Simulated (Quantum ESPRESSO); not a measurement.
# Band extrema and thermoelectric coefficients of MgO2, part 4 of 5

Aim: where do the bands of MgO2 have their extrema, how heavy are electrons and holes, and what Seebeck coefficient follows?

Quantum ESPRESSO 7.5; DFT PBEsol, scalar-relativistic, plane waves, PseudoDojo stringent norm-conserving pseudopotentials.

So far, gap on the ground-state mesh (eV): step 2 (a first look on a coarse mesh) 2.17; step 3 (relaxing the structure) 2.49. The relaxed cell has a = 3.169, c = 10.370 Å (conventional setting).

### 5. Band mesh and path

Transport needs the bands over the whole zone. They are solved at fixed density on 12×12×12 points, with empty bands.

The input, nscf.in:

```
 &control
  verbosity = 'high'
    calculation='nscf',
    prefix='x',
    outdir='./tmp',
    pseudo_dir='./pseudo',
 /
 &system
  nbnd = 20
    ibrav=0,
    nat=3,
    ntyp=2,
    ecutwfc=92.0,
    occupations='fixed',
 /
 &electrons
  diago_full_acc = .true.
  diago_thr_init = 1.0d-9
    conv_thr=1.0d-12,
    mixing_beta=0.7,
    electron_maxstep=100,
 /
ATOMIC_SPECIES
 Mg     24.3050  Mg.upf
 O      15.9990  O.upf
CELL_PARAMETERS angstrom
     1.584393517    0.914750024    3.456714107
    -1.584393517    0.914750024    3.456714107
     0.000000000   -1.829500047    3.456714107
ATOMIC_POSITIONS crystal
 Mg     0.000000000   0.000000000   0.000000000
 O      0.429122485   0.429122485   0.429122485
 O      0.570877515   0.570877515   0.570877515
K_POINTS automatic
 12 12 12 0 0 0
```

Run with:

```sh
$ OMP_NUM_THREADS=1 mpirun -n 4 pw.x -nk 4 -in nscf.in > nscf.out
```

Log:

```text
[banner, memory and clock lines left out]
Program PWSCF v.7.5

     Atomic positions and unit cell read from directory:
     ./tmp/x.save/

     Message from routine setup:
     using ibrav=0 with symmetry is DISCOURAGED, use correct ibrav instead

     G-vector sticks info

     bravais-lattice index     =            0
     lattice parameter (alat)  =       7.3907  a.u.
     unit-cell volume          =     202.8508 (a.u.)^3
     number of atoms/cell      =            3
     number of atomic types    =            2
     number of electrons       =        22.00
     number of Kohn-Sham states=           20
     kinetic-energy cutoff     =      92.0000  Ry
     charge density cutoff     =     368.0000  Ry
     Exchange-correlation= PBESOL
                           (   1   4  10   8   0   0   0)

     celldm(1)=   7.390724  celldm(2)=   0.000000  celldm(3)=   0.000000
     celldm(4)=   0.000000  celldm(5)=   0.000000  celldm(6)=   0.000000

     crystal axes: (cart. coord. in units of alat)
               a(1) = (   0.405112   0.233891   0.883843 )
               a(2) = (  -0.405112   0.233891   0.883843 )
               a(3) = (   0.000000  -0.467783   0.883843 )

     reciprocal axes: (cart. coord. in units 2 pi/alat)
               b(1) = (  1.234227  0.712581  0.377141 )
               b(2) = ( -1.234227  0.712581  0.377141 )
               b(3) = (  0.000000 -1.425163  0.377141 )

     PseudoPot. # 1 for Mg read from file:
     ./pseudo/Mg.upf
     Pseudo is Norm-conserving, Zval = 10.0
     Using radial grid of 1510 points,  4 beta functions with:
                l(1) =   0
                l(2) =   0
                l(3) =   1
                l(4) =   1

     PseudoPot. # 2 for O  read from file:
     ./pseudo/O.upf
     Pseudo is Norm-conserving + core correction, Zval =  6.0
     Using radial grid of  936 points,  5 beta functions with:
                l(1) =   0
                l(2) =   0
                l(3) =   1
                l(4) =   1
                l(5) =   2

     atomic species   valence    mass     pseudopotential
     Mg               10.00    24.30500     Mg( 1.00)
     O                 6.00    15.99900     O ( 1.00)

     12 Sym. Ops., with inversion, found

   Cartesian axes

     site n.     atom                  positions (alat units)
         1        Mg     tau(   1) = (   0.0000000   0.0000000   0.0000000  )
         2        O      tau(   2) = (  -0.0000000   0.0000000   1.1378313  )
         3        O      tau(   3) = (  -0.0000000   0.0000000   1.5136990  )

   Crystallographic axes

     site n.     atom                  positions (cryst. coord.)
         1        Mg     tau(   1) = (  0.0000000  0.0000000  0.0000000  )
         2        O      tau(   2) = (  0.4291225  0.4291225  0.4291225  )
         3        O      tau(   3) = (  0.5708775  0.5708775  0.5708775  )

     number of k points=   189
                       cart. coord. in units 2pi/alat
        k(    1) = (   0.0000000   0.0000000   0.0000000), wk =   0.0011574
        k(    2) = (   0.0000000  -0.1187636   0.0314284), wk =   0.0069444
        k(    3) = (   0.0000000  -0.2375271   0.0628568), wk =   0.0069444
        k(    4) = (   0.0000000  -0.3562907   0.0942852), wk =   0.0069444
        k(    5) = (   0.0000000  -0.4750542   0.1257136), wk =   0.0069444
        k(    6) = (   0.0000000  -0.5938178   0.1571420), wk =   0.0069444
        [...]

                       cryst. coord.
        k(    1) = (   0.0000000   0.0000000   0.0000000), wk =   0.0011574
        k(    2) = (  -0.0000000  -0.0000000   0.0833333), wk =   0.0069444
        k(    3) = (  -0.0000000  -0.0000000   0.1666667), wk =   0.0069444
        k(    4) = (  -0.0000000  -0.0000000   0.2500000), wk =   0.0069444
        k(    5) = (  -0.0000000  -0.0000000   0.3333333), wk =   0.0069444
        k(    6) = (   0.0000000   0.0000000   0.4166667), wk =   0.0069444
        [...]

     Dense  grid:    24141 G-vectors     FFT dimensions: (  45,  45,  45)

     Dynamical RAM for                 wfc:       0.92 MB

     Dynamical RAM for     wfc (w. buffer):       0.92 MB

     Dynamical RAM for           str. fact:       0.74 MB

     Dynamical RAM for           local pot:       0.00 MB

     Dynamical RAM for          nlocal pot:       1.57 MB

     Dynamical RAM for                qrad:       2.20 MB

     Dynamical RAM for          rho,v,vnew:       3.19 MB

     Dynamical RAM for           G-vectors:       1.57 MB

     Dynamical RAM for          h,s,v(r/c):       0.07 MB

     Dynamical RAM for          <psi|beta>:       0.01 MB

     Dynamical RAM for                 psi:       1.85 MB

     Dynamical RAM for                hpsi:       1.85 MB

     Dynamical RAM for      wfcinit/wfcrot:       1.85 MB

     The potential is recalculated from file :
     ./tmp/x.save/charge-density

     Starting wfcs are   13 randomized atomic wfcs +    7 random wfcs

     Band Structure Calculation
     Davidson diagonalization with overlap

     Computing kpt #:     1  of    48 on this pool

     Computing kpt #:     2  of    48 on this pool

     Computing kpt #:     3  of    48 on this pool

     Computing kpt #:     4  of    48 on this pool

     Computing kpt #:     5  of    48 on this pool

     Computing kpt #:     6  of    48 on this pool

     Computing kpt #:     7  of    48 on this pool

     Computing kpt #:     8  of    48 on this pool

     Computing kpt #:     9  of    48 on this pool

     Computing kpt #:    10  of    48 on this pool

     Computing kpt #:    11  of    48 on this pool

     Computing kpt #:    12  of    48 on this pool

     Computing kpt #:    13  of    48 on this pool

     Computing kpt #:    14  of    48 on this pool

     Computing kpt #:    15  of    48 on this pool

     Computing kpt #:    16  of    48 on this pool

[...]
Computing kpt #:    41  of    48 on this pool

     Computing kpt #:    42  of    48 on this pool

     Computing kpt #:    43  of    48 on this pool

     Computing kpt #:    44  of    48 on this pool

     Computing kpt #:    45  of    48 on this pool

     Computing kpt #:    46  of    48 on this pool

     Computing kpt #:    47  of    48 on this pool

     Computing kpt #:    48  of    48 on this pool

     ethr =  1.00E-09,  avg # of iterations = 22.9

     End of band structure calculation

          k = 0.0000 0.0000 0.0000 (  2989 PWs)   bands (ev):

   -66.3820 -33.3711 -33.3381 -33.3381 -14.8895  -7.6991  -1.2911   3.2415
     3.2415   5.9078   5.9078  11.3671  11.7229  18.9931  20.7715  21.6359
    21.6359  23.5473  23.5473  25.4217

          k = 0.0000-0.1188 0.0314 (  3026 PWs)   bands (ev):

   -66.3819 -33.3708 -33.3408 -33.3387 -14.8551  -7.7217  -1.2361   3.0350
     3.2159   5.8532   5.8753  11.5016  11.8643  19.0134  20.8641  20.9175
    21.8347  23.2218  23.6068  26.3975

          k = 0.0000-0.2375 0.0629 (  3022 PWs)   bands (ev):

   -66.3814 -33.3698 -33.3482 -33.3402 -14.7596  -7.7834  -1.0844   2.5080
     3.1472   5.7283   5.7873  11.5501  12.5109  19.0545  19.6807  21.1910
    22.4140  22.4974  23.7639  27.7095

          k = 0.0000-0.3563 0.0943 (  3018 PWs)   bands (ev):

   -66.3807 -33.3686 -33.3581 -33.3423 -14.6251  -7.8673  -0.8682   1.8427
     3.0560   5.6121   5.6694  11.4560  13.4555  18.5188  19.2686  21.3036
    21.9528  23.3016  23.9860  27.8475

     [... levels at further points cut ...]
          k =-0.0000 0.0000-0.5657 (  3008 PWs)   bands (ev):

   -66.3819 -33.3761 -33.3382 -33.3382 -14.3742  -9.4684   1.6105   2.7079
     2.7079   6.7513   6.7513   9.1690  11.6144  16.3687  21.0389  21.0389
    23.8620  23.8620  24.1877  28.5390

     highest occupied, lowest unoccupied level (ev):     6.7513    9.1690

     XML data file, pseudopotentials, collected wavefunctions
```

Run time: 23 s. Hardware: 4 MPI ranks of Arm Neoverse V2, shared host; peak memory 0.08 GiB.

This step gave:

```yaml
gap_on_the_band_mesh: 2.418 eV
```

### 6. Bands along a path

Eigenvalues along a path through the zone show the dispersion between the points of the mesh.

A path through the symmetry points, for the eye.

bands.in, as its differences from nscf.in of step 5:

```diff
@@ -2,3 +2,3 @@
   verbosity = 'high'
-    calculation='nscf',
+    calculation='bands',
     prefix='x',
@@ -33,3 +33,12 @@
  O      0.570877515   0.570877515   0.570877515
-K_POINTS automatic
- 12 12 12 0 0 0
+K_POINTS crystal
+ 59
+   0.000000000  0.000000000  0.000000000 1
+   0.062500000  0.062500000  0.062500000 1
+   0.125000000  0.125000000  0.125000000 1
+   0.187500000  0.187500000  0.187500000 1
+   0.250000000  0.250000000  0.250000000 1
+   0.312500000  0.312500000  0.312500000 1
+   0.375000000  0.375000000  0.375000000 1
+   0.437500000  0.437500000  0.437500000 1
+      [... 51 more points cut here ...]
```

Run with:

```sh
$ OMP_NUM_THREADS=1 mpirun -n 4 pw.x -nk 4 -in bands.in > bands.out
```

Log:

```text
[banner, memory and clock lines left out]
Program PWSCF v.7.5

     Atomic positions and unit cell read from directory:
     ./tmp/x.save/

     Message from routine setup:
     using ibrav=0 with symmetry is DISCOURAGED, use correct ibrav instead

     G-vector sticks info

     bravais-lattice index     =            0
     lattice parameter (alat)  =       7.3907  a.u.
     unit-cell volume          =     202.8508 (a.u.)^3
     number of atoms/cell      =            3
     number of atomic types    =            2
     number of electrons       =        22.00
     number of Kohn-Sham states=           20
     kinetic-energy cutoff     =      92.0000  Ry
     charge density cutoff     =     368.0000  Ry
     Exchange-correlation= PBESOL
                           (   1   4  10   8   0   0   0)

     celldm(1)=   7.390724  celldm(2)=   0.000000  celldm(3)=   0.000000
     celldm(4)=   0.000000  celldm(5)=   0.000000  celldm(6)=   0.000000

     crystal axes: (cart. coord. in units of alat)
               a(1) = (   0.405112   0.233891   0.883843 )
               a(2) = (  -0.405112   0.233891   0.883843 )
               a(3) = (   0.000000  -0.467783   0.883843 )

     reciprocal axes: (cart. coord. in units 2 pi/alat)
               b(1) = (  1.234227  0.712581  0.377141 )
               b(2) = ( -1.234227  0.712581  0.377141 )
               b(3) = (  0.000000 -1.425163  0.377141 )

     PseudoPot. # 1 for Mg read from file:
     ./pseudo/Mg.upf
     Pseudo is Norm-conserving, Zval = 10.0
     Using radial grid of 1510 points,  4 beta functions with:
                l(1) =   0
                l(2) =   0
                l(3) =   1
                l(4) =   1

     PseudoPot. # 2 for O  read from file:
     ./pseudo/O.upf
     Pseudo is Norm-conserving + core correction, Zval =  6.0
     Using radial grid of  936 points,  5 beta functions with:
                l(1) =   0
                l(2) =   0
                l(3) =   1
                l(4) =   1
                l(5) =   2

     atomic species   valence    mass     pseudopotential
     Mg               10.00    24.30500     Mg( 1.00)
     O                 6.00    15.99900     O ( 1.00)

     12 Sym. Ops., with inversion, found

   Cartesian axes

     site n.     atom                  positions (alat units)
         1        Mg     tau(   1) = (   0.0000000   0.0000000   0.0000000  )
         2        O      tau(   2) = (  -0.0000000   0.0000000   1.1378313  )
         3        O      tau(   3) = (  -0.0000000   0.0000000   1.5136990  )

   Crystallographic axes

     site n.     atom                  positions (cryst. coord.)
         1        Mg     tau(   1) = (  0.0000000  0.0000000  0.0000000  )
         2        O      tau(   2) = (  0.4291225  0.4291225  0.4291225  )
         3        O      tau(   3) = (  0.5708775  0.5708775  0.5708775  )

     number of k points=    59
                       cart. coord. in units 2pi/alat
        k(    1) = (   0.0000000   0.0000000   0.0000000), wk =   0.0338983
        k(    2) = (   0.0000000   0.0000000   0.0707139), wk =   0.0338983
        k(    3) = (   0.0000000   0.0000000   0.1414278), wk =   0.0338983
        k(    4) = (   0.0000000  -0.0000000   0.2121416), wk =   0.0338983
        k(    5) = (   0.0000000   0.0000000   0.2828555), wk =   0.0338983
        k(    6) = (   0.0000000   0.0000000   0.3535694), wk =   0.0338983
        [...]

                       cryst. coord.
        k(    1) = (   0.0000000   0.0000000   0.0000000), wk =   0.0338983
        k(    2) = (   0.0625000   0.0625000   0.0625000), wk =   0.0338983
        k(    3) = (   0.1250000   0.1250000   0.1250000), wk =   0.0338983
        k(    4) = (   0.1875000   0.1875000   0.1875000), wk =   0.0338983
        k(    5) = (   0.2500000   0.2500000   0.2500000), wk =   0.0338983
        k(    6) = (   0.3125000   0.3125000   0.3125000), wk =   0.0338983
        [...]

     Dense  grid:    24141 G-vectors     FFT dimensions: (  45,  45,  45)

     Dynamical RAM for                 wfc:       0.92 MB

     Dynamical RAM for     wfc (w. buffer):       0.92 MB

     Dynamical RAM for           str. fact:       0.74 MB

     Dynamical RAM for           local pot:       0.00 MB

     Dynamical RAM for          nlocal pot:       1.57 MB

     Dynamical RAM for                qrad:       2.20 MB

     Dynamical RAM for          rho,v,vnew:       3.19 MB

     Dynamical RAM for           G-vectors:       1.57 MB

     Dynamical RAM for          h,s,v(r/c):       0.07 MB

     Dynamical RAM for          <psi|beta>:       0.01 MB

     Dynamical RAM for                 psi:       1.85 MB

     Dynamical RAM for                hpsi:       1.85 MB

     Dynamical RAM for      wfcinit/wfcrot:       1.85 MB

     The potential is recalculated from file :
     ./tmp/x.save/charge-density

     Starting wfcs are   13 randomized atomic wfcs +    7 random wfcs

     Band Structure Calculation
     Davidson diagonalization with overlap

     Computing kpt #:     1  of    15 on this pool

     Computing kpt #:     2  of    15 on this pool

     Computing kpt #:     3  of    15 on this pool

     Computing kpt #:     4  of    15 on this pool

     Computing kpt #:     5  of    15 on this pool

     Computing kpt #:     6  of    15 on this pool

     Computing kpt #:     7  of    15 on this pool

     Computing kpt #:     8  of    15 on this pool

     Computing kpt #:     9  of    15 on this pool

     Computing kpt #:    10  of    15 on this pool

     Computing kpt #:    11  of    15 on this pool

     Computing kpt #:    12  of    15 on this pool

     Computing kpt #:    13  of    15 on this pool

     Computing kpt #:    14  of    15 on this pool

     Computing kpt #:    15  of    15 on this pool

     ethr =  1.00E-09,  avg # of iterations = 23.2

     End of band structure calculation

          k = 0.0000 0.0000 0.0000 (  2989 PWs)   bands (ev):

   -66.3820 -33.3711 -33.3381 -33.3381 -14.8895  -7.6991  -1.2911   3.2415
     3.2415   5.9078   5.9078  11.3671  11.7229  18.9931  20.7715  21.6359
    21.6359  23.5473  23.5473  25.4217

          k = 0.0000 0.0000 0.0707 (  3029 PWs)   bands (ev):

   -66.3820 -33.3713 -33.3381 -33.3381 -14.8727  -7.7795  -1.1780   3.2156
     3.2156   5.9452   5.9452  11.0905  11.9822  18.4728  21.3502  21.5614
    21.5614  23.6633  23.6633  25.3868

          k = 0.0000 0.0000 0.1414 (  3020 PWs)   bands (ev):

   -66.3820 -33.3718 -33.3381 -33.3381 -14.8242  -7.9991  -0.8625   3.1454
     3.1454   6.0482   6.0482  10.7008  12.2995  17.6295  21.3956  21.3956
    22.3711  23.9325  23.9325  25.3158

          k = 0.0000-0.0000 0.2121 (  3002 PWs)   bands (ev):

   -66.3820 -33.3726 -33.3381 -33.3381 -14.7485  -8.3069  -0.4016   3.0485
     3.0485   6.1947   6.1947  10.3257  12.4884  16.9089  21.2255  21.2255
    23.3628  24.2026  24.2026  25.3275

     [... levels at further points cut ...]
          k = 0.0000 0.0000 0.0000 (  2989 PWs)   bands (ev):

   -66.3820 -33.3711 -33.3381 -33.3381 -14.8895  -7.6991  -1.2911   3.2415
     3.2415   5.9078   5.9078  11.3671  11.7229  18.9931  20.7715  21.6359
    21.6359  23.5473  23.5473  25.4217

     XML data file, pseudopotentials, collected wavefunctions
```

Wall time 7.8 s (4 MPI ranks); peak memory 0.08 GiB.

Electronic bands along the path, in eV, zero at the Fermi or highest occupied level of the dense run; v1 is the highest filled band, c1 the lowest empty one:

| point | v4 | v3 | v2 | v1 | c1 | c2 |
| --- | --- | --- | --- | --- | --- | --- |
| Γ | -3.51 | -3.51 | -0.84 | -0.84 | 4.62 | 4.97 |
| halfway | -3.81 | -3.81 | -0.39 | -0.39 | 3.23 | 5.71 |
| T | -4.04 | -4.04 | 0.00 | 0.00 | 2.42 | 4.86 |
| halfway | -4.68 | -4.35 | -1.25 | -0.21 | 3.15 | 6.90 |
| H2 | -5.32 | -4.93 | -2.16 | -0.73 | 3.96 | 9.92 |
| jump to H0 | -5.32 | -4.93 | -2.16 | -0.73 | 3.96 | 9.92 |
| halfway | -6.05 | -4.38 | -1.75 | -1.06 | 4.25 | 9.74 |
| L | -6.34 | -3.87 | -1.31 | -1.19 | 4.29 | 8.61 |
| halfway | -4.91 | -3.69 | -1.14 | -1.08 | 4.71 | 6.70 |
| Γ | -3.51 | -3.51 | -0.84 | -0.84 | 4.62 | 4.97 |
| halfway | -4.94 | -4.06 | -1.48 | -1.12 | 4.78 | 7.40 |
| S0 | -5.31 | -5.23 | -1.90 | -0.93 | 4.05 | 9.63 |
| jump to S2 | -5.31 | -5.23 | -1.90 | -0.93 | 4.05 | 9.63 |
| halfway | -5.54 | -4.86 | -2.15 | -0.40 | 3.76 | 8.43 |
| F | -5.66 | -4.55 | -2.25 | -0.14 | 3.64 | 7.75 |
| halfway | -4.60 | -4.09 | -1.62 | -0.44 | 4.21 | 6.99 |
| Γ | -3.51 | -3.51 | -0.84 | -0.84 | 4.62 | 4.97 |

The electronic bands as a text plot (rows in eV, shown from -6.3 to 4.9 only; labels by their first letter):

```
    4.6 |      +                 +++++++++   ++++             +++
    4.2 |++             +++++++++                +++      ++++
    3.7 |  +          ++                            ++++++
    3.2 |   +       ++
    2.8 |    ++   ++
    2.3 |      +++
    1.8 |
    1.4 |
    0.9 |
    0.4 |
    0.0 |    ********                                 ****
   -0.5 | ***     *  ****                           **    *****
   -1.0 |*         *     *********************    **          ***
   -1.4 |           **      ******         *******         ***
   -1.9 |             ** ***                     ****    **
   -2.4 |               *                            ****
   -2.8 |
   -3.3 |*                            ***                       *
   -3.8 | *****               *********  ****                ***
   -4.2 |      ******      ***      *     *  **          *****
   -4.7 |          **** ***        *       **  **    ****  **
   -5.2 |              **         *          ********    **
   -5.6 |                **      *               *  *****
   -6.1 |                  ******
         Γ     T       H|H     L        Γ        S|S   F        Γ
```

On this path the gap is direct, 2.42 eV, with the valence top at T and the conduction bottom at T.

(Continued in part 5 of 5.)

[Launcher and loader lines and one remark on files are left out of these logs.]

[Logs are printed without paths, hosts, clocks, repeated set-up lines and the standing remarks that a program may print on its own settings, such as how far it seeks lower states.]

[Hosts, paths, dates, database ids (printed as entryN), source tags and the programs' standing remarks are cut or masked in the printed files.]
